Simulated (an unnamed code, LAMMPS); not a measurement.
# Glassy 45SiO2-29Al2O3-13K2O-13BaO (mol %) (131 atoms): cost and accuracy of settings

One fixed geometry of glassy 45SiO2-29Al2O3-13K2O-13BaO (mol %) (131 atoms) is solved on a ladder of settings. A setting counts as converged where the r.m.s. difference of forces stays under 1 % of the r.m.s. force.

Method: Kohn-Sham DFT, PBE, PAW (set soft_2), plane waves, in the unnamed code.

### 1. Set-up

The cell holds 131 atoms: 17 Si, 22 Al, 10 K, 5 Ba and 77 O. Its edges and angles: a = 12.185 Å, b = 12.185 Å, c = 12.185 Å, α = 90.0°, β = 90.0°, γ = 90.0°. 131 atoms (17 Si, 22 Al, 10 K, 5 Ba, 77 O) placed at random at 3.01 g/cm³, melted at 4000 K for 10 ps at fixed volume with the Morse and Coulomb pair potential with partial charges (Pedone, Malavasi, Menziani, Cormack and Segre, J. Phys. Chem. B 110, 11780 (2006)). Quenched from 4000 K to 300 K at 50 K/ps and fixed volume, held 10 ps at zero pressure.

What the set-up can't give: The quench rate of 50 K/ps is orders of magnitude faster than experiment, which tends to freeze in extra defects. The network of bonds at the start is that of the classical potential that made the cell, and needn't be the one that DFT or experiment would give. Sampling is at Γ alone, for a cell whose shortest periodic width is 12 Å. No spin–orbit coupling is included, so levels derived from the heavy atoms are approximate.

### 2. How the cell was made

A classical potential makes the cell.

This step: classical MD, Morse and Coulomb pair potential with partial charges (Pedone, Malavasi, Menziani, Cormack and Segre, J. Phys. Chem. B 110, 11780 (2006)) (LAMMPS 22 Jul 2025 - Update 4).

File in.lmp:

```
# melt-quench of Si17Al22K10Ba5O77
units metal
atom_style charge
boundary p p p
region box block 0 12.3091 0 12.3091 0 12.3091
create_box 5 box
mass 1 28.0850   # Si
mass 2 26.9815   # Al
mass 3 39.0983   # K
mass 4 137.3270   # Ba
mass 5 15.9990   # O
create_atoms 1 random 17 442335 NULL overlap 1.5 maxtry 2000
create_atoms 2 random 22 442342 NULL overlap 1.5 maxtry 2000
create_atoms 3 random 10 442349 NULL overlap 1.5 maxtry 2000
create_atoms 4 random 5 442356 NULL overlap 1.5 maxtry 2000
create_atoms 5 random 77 442363 NULL overlap 1.5 maxtry 2000
pair_style hybrid/overlay pedone 5.5 coul/long 8.0
pair_coeff * * coul/long
pair_coeff 1 5 pedone 0.340554 2.006700 2.100000 1   # Si-O
pair_coeff 2 5 pedone 0.361581 1.900442 2.164818 0.9   # Al-O
pair_coeff 3 5 pedone 0.011612 2.062605 3.305308 5   # K-O
pair_coeff 4 5 pedone 0.065011 1.547596 3.393410 5   # Ba-O
pair_coeff 5 5 pedone 0.042395 1.379316 3.618701 22   # O-O
set type 1 charge 2.4
set type 2 charge 1.8
set type 3 charge 0.6
set type 4 charge 1.2
set type 5 charge -1.2
kspace_style pppm 1.0e-4
neigh_modify delay 0 every 1 check yes
thermo_style custom step time temp pe press density
thermo_modify norm yes
timestep 0.002
thermo 100
# [... 15 lines left out ...]
fix md all nvt temp 4000 300 0.2
run 37000 post no
unfix md
thermo 1666
fix md all npt temp 300 300 0.2 iso 0 0 2
run 5000 post no
unfix md
write_dump all custom glass.dump id type xs ys zs modify sort id
```

The run is started by

```
> lmp -in in.lmp -log none -nocite
```

Numbers of over 12 decimals in the logs are rounded to 6 here.

Log:

```text
LAMMPS (22 Jul 2025 - Update 4)
Created orthogonal box = (0 0 0) to (12.3091 12.3091 12.3091)
Created 17 atoms
Created 22 atoms
Created 10 atoms
Created 5 atoms
Created 77 atoms
PPPM initialization ...
  G vector (1/distance) = 0.37106472
  grid = 12 12 12
  estimated relative force accuracy = 8.7548146e-05
   Step          Time           Temp          PotEng         Press         Density
         0   0              0             -2.5596142      642891.18      3.0099636
        97   0.194          0             -13.386285     -18282.814      3.0099636
Minimization stats:
  Stopping criterion = energy tolerance
  Energy initial, next-to-last, final =
     -2.55961421691782  -13.3854387010452  -13.3862847324091
  Force two-norm initial, final = 323.63493 2.2699756
  Iterations, force evaluations = 97 128
   Step          Time           Temp          PotEng         Press         Density
         0   0              4000          -13.386285      20212.528      3.0099636
       500   1              2054.8073     -13.157352      9605.2067      3.0099636
      1000   2              2237.0657     -13.166617      19786.463      3.0099636
   Step          Time           Temp          PotEng         Press         Density
      1000   2              2237.0657     -13.166617      19786.463      3.0099636
      1666   3.332          4225.9805     -12.782865      47950.269      3.0099636
      2499   4.998          4068.2022     -12.897206      48928.973      3.0099636
      3332   6.664          3564.1661     -12.835211      37844.35       3.0099636
      4165   8.33           4285.1473     -12.894954      23316.702      3.0099636
      4998   9.996          3998.2773     -12.874145      48550.949      3.0099636
      5831   11.662         3965.0269     -12.770912      58702.176      3.0099636
[... 1 line left out ...]
   Step          Time           Temp          PotEng         Press         Density
[... 12 lines left out ...]
   Step          Time           Temp          PotEng         Press         Density
[... 1 line left out ...]
     43316   86.632         336.20229     -13.459164      9532.2864      3.095098
     44982   89.964         315.90768     -13.462626      2178.657       3.1219407
     46648   93.296         269.86464     -13.464755     -7459.1335      3.1097451
     48000   96             320.63377     -13.459023     -1107.234       3.1031516
```

### 3. Plane-wave single point

This run is the reference for what follows, at a cutoff of 420 eV.

File input.yaml:

```yaml
crystal:
  lattice:
    - [12.18463, 0.0, 0.0]
    - [0.0, 12.18463, 0.0]
    - [0.0, 0.0, 12.18463]
  atoms:
    - { symbol: Si, position: [0.16733, 0.97509, 0.8971] }
    - { symbol: Si, position: [0.67081, 0.48997, 0.48121] }
    - { symbol: Si, position: [0.78192, 0.34192, 0.66376] }
    - { symbol: Si, position: [0.14194, 0.57425, 0.15512] }
    - { symbol: Si, position: [0.73962, 0.686, 0.37937] }
    - { symbol: Si, position: [0.7676, 0.89134, 0.03356] }
    - { symbol: Si, position: [0.85663, 0.09692, 0.62316] }
    - { symbol: Si, position: [0.07522, 0.77909, 0.00463] }
    - { symbol: Si, position: [0.31236, 0.84894, 0.44968] }
    - { symbol: Si, position: [0.62355, 0.95934, 0.22977] }
    - { symbol: Si, position: [0.12763, 0.65552, 0.40505] }
    - { symbol: Si, position: [0.06909, 0.0105, 0.124] }
    - { symbol: Si, position: [0.24147, 0.06092, 0.31506] }
    - { symbol: Si, position: [0.45687, 0.62878, 0.87919] }
    - { symbol: Si, position: [0.88582, 0.11344, 0.26465] }
    - { symbol: Si, position: [0.58018, 0.43734, 0.81694] }
    - { symbol: Si, position: [0.8036, 0.65208, 0.12844] }
    - { symbol: Al, position: [0.05748, 0.32854, 0.1714] }
    - { symbol: Al, position: [0.9839, 0.50537, 0.7386] }
    - { symbol: Al, position: [0.92855, 0.02771, 0.85636] }
    - { symbol: Al, position: [0.08552, 0.41764, 0.4295] }
    - { symbol: Al, position: [0.49956, 0.74986, 0.30389] }
    - { symbol: Al, position: [0.41202, 0.2771, 0.72937] }
    - { symbol: Al, position: [0.07331, 0.23042, 0.87551] }
    - { symbol: Al, position: [0.89009, 0.27399, 0.99204] }
    - { symbol: Al, position: [0.25947, 0.21071, 0.03292] }
    - { symbol: Al, position: [0.45402, 0.15526, 0.19404] }
    - { symbol: Al, position: [0.68742, 0.21967, 0.11932] }
    - { symbol: Al, position: [0.6865, 0.45309, 0.03652] }
    - { symbol: Al, position: [0.04107, 0.18798, 0.45375] }
    - { symbol: Al, position: [0.56741, 0.38658, 0.25153] }
    - { symbol: Al, position: [0.40061, 0.08114, 0.90707] }
    [... 93 atom lines left out ...]
    - { symbol: O, position: [0.00931, 0.67404, 0.46756] }
    - { symbol: O, position: [0.60726, 0.68697, 0.3803] }
    - { symbol: O, position: [0.64451, 0.44194, 0.36607] }
    - { symbol: O, position: [0.44684, 0.20349, 0.85865] }
    - { symbol: O, position: [0.93322, 0.2895, 0.13484] }
    - { symbol: O, position: [0.86212, 0.02717, 0.7345] }
kpoints:
  mp_grid: { grid: [1, 1, 1] }
hamiltonian:
  xc: pbe
scf:
  occupations: { method: fermi_dirac, width: 0.025 }
output:
  forces: true
  stress: true
  populations: true
  dos:
    method: { smearing: { sigma: 0.1 } }
    de: 0.1
    projected: { site_lists: { Al: [Al], Ba: [Ba], K: [K], O: [O], Si: [Si] } }
  eigenvalues: true
  write_density: true
  write_potential: true
  volumetric_format: npy
```

The run is started by

```
> dft run input.yaml --threads 8 --pin off --max-ram 15872MiB --backend cpu --events-out ev --progress --plain --runs-dir out
```

Log:

```text
Engine: dft, x86_64-unknown-linux-gnu
Pseudopotentials: kind: paw
Pseudopotential: Si, paw, valence charge 4, recommended cutoff 420 eV (normal), Si.paw
Pseudopotential: Al, paw, valence charge 3, recommended cutoff 420 eV (normal), Al.paw
Pseudopotential: K, paw, valence charge 9, recommended cutoff 420 eV (normal), K.paw
Pseudopotential: Ba, paw, valence charge 10, recommended cutoff 420 eV (normal), Ba.paw
Pseudopotential: O, paw, valence charge 6, recommended cutoff 420 eV (normal), O.paw
[... 5 lines on functional and potentials left out ...]
Crystal: 131 atoms, lattice volume = 1808.994 Å³
Basis set: ecut = 420 eV, 35513 PW (Γ), exchange–correlation on 180×180×180 points (8 copies of the dense FFT grid, shifted against one another)
Bands: 499, of which v1, the nominal top of the filled ones, is band 368 counted from 1 (367 counted from 0)
Symmetry: 1 space group operations
Space group: P1 (ITA 1), of the structure as read, at distance tolerance 1.2e-4 Å
k-points: 1
[... 11 lines on functional and potentials left out ...]
Initial density: superposition of atomic densities (neutral atoms: chi_scale 0, normalization atom), corrected by the library's trained network
Initial wavefunctions: pseudopotential atomic-orbital guess
Functional: x = pbe(κ = 0.804, μ = 0.219515), c = pbe(β = 0.066725)
SCF iter   1: F=—  HF=-111604.674474 eV  |F-HF|=—  |Δ(HF+E_count)|=         —  Δρ=2.24e-3  dr2=1.62e-1  ethr=1.77e-3  ⟨swp⟩=6.0  Hψ=2227  notcnv=0  defer=112
preconditioner: auto → Resta (q_TF=auto, 2.349 Å⁻¹)  ε∞=3.4  [insulator: Δε(μ)=2.747 eV  Ē_g=14.998 eV  σ=0.025 eV  W_gap=1.00  n_scr=388 (ndim 8)  ℏωp=23.2 eV  f_vac=0.090  D(μ)=0.00/eV (n_scr^D=0)  ε∞_Penn≈3.4]
SCF iter   2: F=—  HF=-111604.671990 eV  |F-HF|=—  |Δ(HF+E_count)|=   2.48e-3  Δρ=1.26e-3  dr2=4.50e-2  ethr=2.20e-5  ⟨swp⟩=2.0  Hψ=863  notcnv=0  defer=127
SCF iter   3: F=—  HF=-111604.669755 eV  |F-HF|=—  |Δ(HF+E_count)|=   2.24e-3  Δρ=6.24e-4  dr2=1.34e-2  ethr=6.11e-6  ⟨swp⟩=2.0  Hψ=661  notcnv=0  defer=127
SCF iter   4: F=—  HF=-111604.667763 eV  |F-HF|=—  |Δ(HF+E_count)|=   1.99e-3  Δρ=2.54e-4  dr2=1.30e-3  ethr=1.83e-6  ⟨swp⟩=2.0  Hψ=659  notcnv=0  defer=127
SCF iter   5: F=—  HF=-111604.667796 eV  |F-HF|=—  |Δ(HF+E_count)|=   3.28e-5  Δρ=1.69e-4  dr2=5.12e-4  ethr=1.77e-7  ⟨swp⟩=2.0  Hψ=655  notcnv=0  defer=127
SCF iter   6: F=—  HF=-111604.667787 eV  |F-HF|=—  |Δ(HF+E_count)|=   8.65e-6  Δρ=5.06e-5  dr2=5.28e-5  ethr=6.96e-8  ⟨swp⟩=2.0  Hψ=655  notcnv=0  defer=127
SCF iter   7: F=—  HF=-111604.671938 eV  |F-HF|=—  |Δ(HF+E_count)|=   4.15e-3  Δρ=2.57e-5  dr2=1.31e-5  ethr=7.17e-9  ⟨swp⟩=2.0  Hψ=807  notcnv=0  defer=127
SCF iter   8: F=—  HF=-111604.671941 eV  |F-HF|=—  |Δ(HF+E_count)|=   2.93e-6  Δρ=1.17e-5  dr2=2.81e-6  ethr=1.78e-9  ⟨swp⟩=2.0  Hψ=674  notcnv=0  defer=127
SCF iter   9: F=—  HF=-111604.671943 eV  |F-HF|=—  |Δ(HF+E_count)|=   1.66e-6  Δρ=6.53e-6  dr2=8.04e-7  ethr=3.82e-10  ⟨swp⟩=2.0  Hψ=655  notcnv=0  defer=127
SCF iter  10: F=-111604.671943 eV  HF=-111604.671943 eV  |F-HF|=6.48e-8  |Δ(HF+E_count)|=   1.27e-7  Δρ=1.78e-6  dr2=7.15e-8  ethr=1.36e-11  ⟨swp⟩=26.0  Hψ=5004  notcnv=0
SCF 1 converged in 10 iterations: F = -111604.671943 eV  dr2 = 7.15e-8
  greatest PAW one-centre occupation: 0.988 electrons in one spin orbital (limit 2), on the K atom at site 41 (counted from 0), in its partial waves of l = 0
SCF converged after 10 iterations
Free energy (F): -111604.671943 eV
Harris-Foulkes:  -111604.671943 eV  (|F-HF|=6.48e-8)
Internal energy: -111604.671943 eV  (E = F + TS)
E sigma→0 (E₀):  -111604.671943 eV
Fermi energy:    6.848798 eV
--- Per-component energies (eV) ---
  E_band       = -2600.011660
  E_kinetic    = 18506.923815
  E_local      = -44629.212032  (includes V_loc(G=0)·N_el)
  E_nonlocal   = 4758.232176
  E_hartree    = 16667.683439
  E_xc         = -9792.879453
  E_vxc        = -11148.021908  (∫ρ·V_xc dr)
  E_paw        = -65193.557220  (= ΣΔE_a)
  E_vpaw       = -3423.486978  (= ΣTr[D̂ρ^β])
  E_aug_tail   = 0.195751  (compensation charges beyond the density's cutoff)
  E_ewald      = -31922.058421
  E_smearing   = -0.000000  (= −TS)
  E_closure    = -0.000000  (closes the sum)
  Σ components = -111604.671943   (vs F -111604.671943, Δ=0.00e0)
--- Forces (eV/Å), atoms counted from 1 ---
  atom   1  Si     1.25805268     0.92340732     2.57182627
  atom   2  Si    -0.30477348    -0.29743614     2.35066302
  atom   3  Si     0.35935020     5.98715951     3.44890935
  atom   4  Si    -1.68955002     2.67044833     0.09032070
  atom   5  Si    -3.44222965     1.56172232    -1.69693777
  atom   6  Si    -0.22297674    -0.20256940    -1.49668503
  atom   7  Si    -2.26146024    -0.18597198     0.11179951
  atom   8  Si     2.15247719     4.29675522     1.40205949
  atom   9  Si    -2.10755347    -1.76506976    -0.26506997
  atom  10  Si     2.15526701    -4.04317803     1.47890839
  atom  11  Si    -0.19661395    -2.05634868     0.95198336
  atom  12  Si     2.90319765    -1.57934769    -1.73692872
  atom  13  Si    -3.60226278     0.32371655     0.38473842
  atom  14  Si    -1.75289013     0.76630417     0.94246842
[...]
atom 130  O     -1.92734500    -0.10640783    -0.57630704
  atom 131  O     -0.82950156    -0.51704080    -1.28157283
  max |Σ_I F_I| component: 1.47e-4 eV/Å
--- Stress (GPa, compression-positive) ---
        7.808384      -0.782149       0.780510
       -0.782148       9.042026      -1.689767
        0.780507      -1.689772       5.584518
  P = ⅓ Tr σ = 7.4783 GPa (74.783 kbar)
--- Band table (eV) ---
  k-point 0: bands = ["-24.8723", "-24.8493", "-24.7661", "-24.4162", [... 483 levels ...], "13.9078", "13.9316", "13.9446", "13.9605", "13.9858", "14.0035", "14.0113", "14.0287", "14.0461", "14.0821", "14.0978", "14.1116"]
--- Löwdin populations: 131 sites ---
  site symbol       q [e]
     0     Si      2.3188
     1     Si      2.3200
     2     Si      2.2603
[...]
130      O      6.8742
  spilling = 0.010967 (of n_electrons = 736.000000)
```

Wall time 25 s (8 threads of Intel Xeon Platinum 8259CL at 2.50GHz (Skylake/Cascade Lake), shared host); peak memory 2.9 GiB; 2.6 min of CPU time.

In the SCF lines HF is the Harris–Foulkes energy and dr2 the Hartree energy of the density residual, in eV; the loop may stop once dr2 is under the threshold and the program's other checks hold. Hψ counts applications of the Hamiltonian.

Read from the output:

```
free energy                                      : -111604.6719 eV
free energy per atom                             : -851.9441 eV/atom
SCF cycles                                       : 10
pressure                                         : 7.478 GPa
r.m.s. force component                           : 1.41 eV/Å
longest force                                    : 6.919 eV/Å
Fermi energy                                     : 6.849 eV
gap (highest filled to lowest empty level) : 2.45 eV
spilling of the projection                       : 0.01097
```

The r.m.s. force component of 1.4 eV/Å and the pressure of 7.5 GPa set the scale for the differences below.

### 4. Support functions low

With localised support functions most steps grow linearly with size, though the diagonalisation grows faster unless the density matrix is cut; this run measures error and cost at this size.

This step: Kohn-Sham DFT, PBE, PAW (set soft_2), localised support functions (low) (unnamed code).

input.yaml, the sections that differ from step 3:

```yaml
scf:
  occupations: { method: fermi_dirac, width: 0.025 }
  eigensolver: { kind: { support_functions: { accuracy: low } } }
  max_iter: 150
output:
  forces: true
  stress: true
  populations: true
  dos:
    method: { smearing: { sigma: 0.15 } }
    de: 0.1
    projected: { site_lists: { Al: [Al], Ba: [Ba], K: [K], O: [O], Si: [Si] } }
  eigenvalues: true
# crystal, kpoints, hamiltonian: as in step 3
```

Log:

```text
Warning: scf.eigensolver.kind.support_functions: disabling space-group detection — the functions' gradient is summed over unrotated k-points, so no spatial operation reduces the k-mesh or symmetrises the density; time reversal is kept, so that k and −k are solved as one point where they differ and the mesh holds both, and exact exchange and, on two spinor components, a DFT+U term hold to it where the run has them: [...]
settings of this run that can trade accuracy for cost: scf.eigensolver.kind.support_functions; scf.eigensolver.kind.support_functions.accuracy: low [...]
[...]
Crystal: 131 atoms, lattice volume = 1808.994 Å³
Basis set: ecut = 420 eV, 35513 PW (Γ), exchange–correlation on 180×180×180 points (8 copies of the dense FFT grid, shifted against one another)
Bands: 442, of which v1, the nominal top of the filled ones, is band 368 counted from 1 (367 counted from 0)
Symmetry: 1 space group operations
k-points: 1
[...]
SCF iter   1: F=—  HF=-111582.871903 eV  |F-HF|=—  |Δ(HF+E_count)|=         —  Δρ=9.71e-2  dr2=1.97e2  ethr=1.00e-1
[...]
SCF iter  13: F=—  HF=-111605.159701 eV  |F-HF|=—  |Δ(HF+E_count)|=   7.73e-3  Δρ=5.35e-5  dr2=5.28e-5  ethr=2.70e-8  κ⁻¹=1.3e-5(r=7)
SCF iter  14: F=-111605.162491 eV  HF=-111605.162493 eV  |F-HF|=1.83e-6  |Δ(HF+E_count)|=   2.79e-3  Δρ=1.76e-5  dr2=1.07e-5  ethr=7.17e-9
SCF 1 converged in 14 iterations: F = -111605.226107 eV  dr2 = 1.07e-5
[...]
output.dos: on the support functions the solved levels are converged up to 4.886 eV from the Fermi level, so that the curves end at 4.028 eV, below the run's highest bands: a larger scf.n_extra_bands or scf.max_iter (beside forces or a stress its default or more) can extend them
SCF converged after 14 iterations
Stability not checked: this state was not tested for a lower state beside it, because the mixer in use, unlike msr1, does not test its closes by its own steps (another_mixer; see scf.mixing.algorithm and scf.lower_state_search)
Free energy (F): -111605.226107 eV
[...]
Internal energy: -111605.226107 eV  (E = F + TS)
E sigma→0 (E₀):  -111605.226107 eV
Fermi energy:    6.849080 eV
[...]
Σ components = -111605.226107   (vs F -111605.226107, Δ=0.00e0)
--- Forces (eV/Å), atoms counted from 1 ---
  atom   1  Si     1.25720040     0.92588061     2.57336725
  atom   2  Si    -0.30270063    -0.29726567     2.34905420
  atom   3  Si     0.36038330     5.98895585     3.44901895
  atom   4  Si    -1.69092593     2.66943668     0.09108779
[...]
atom 131  O     -0.83002071    -0.51600219    -1.28334828
  max |Σ_I F_I| component: 6.03e-3 eV/Å
--- Stress (GPa, compression-positive) ---
        7.814805      -0.782996       0.780639
       -0.782995       9.047585      -1.690314
        0.780636      -1.690318       5.590572
  P = ⅓ Tr σ = 7.4843 GPa (74.843 kbar)
--- Band table (eV) ---
[...]
--- Löwdin populations: 131 sites ---
  site symbol       q [e]
     0     Si      2.3193
     1     Si      2.3205
     2     Si      2.2609
[...]
130      O      6.8737
  spilling = 0.010998 (of n_electrons = 736.000000)
[...]
```

Elapsed: 2.2 min, on 8 threads; peak memory 4.6 GiB.

The program notes that the band table was not solved further than the SCF left it and it switched symmetry off.

Keys that differ from the reference: support_functions.accuracy = "low" and scf.max_iter = 150.

Forces differ from the reference by 1.0 meV/Å r.m.s., 0.072 % of their size, well within a tolerance of 1 %; the energy by -4.2 meV/atom. It took 2.2 min and 14 cycles; the reference's time can't be set against it, since the two runs asked for unlike analyses.

[end of part 1 of 3]

[Logs are printed without paths, hosts, clocks, repeated set-up lines and the standing remarks that a program may print on its own settings, such as how far it seeks lower states.]

[Hosts, paths, dates, database ids (printed as entryN), source tags and the programs' standing remarks are cut or masked in the printed files.]
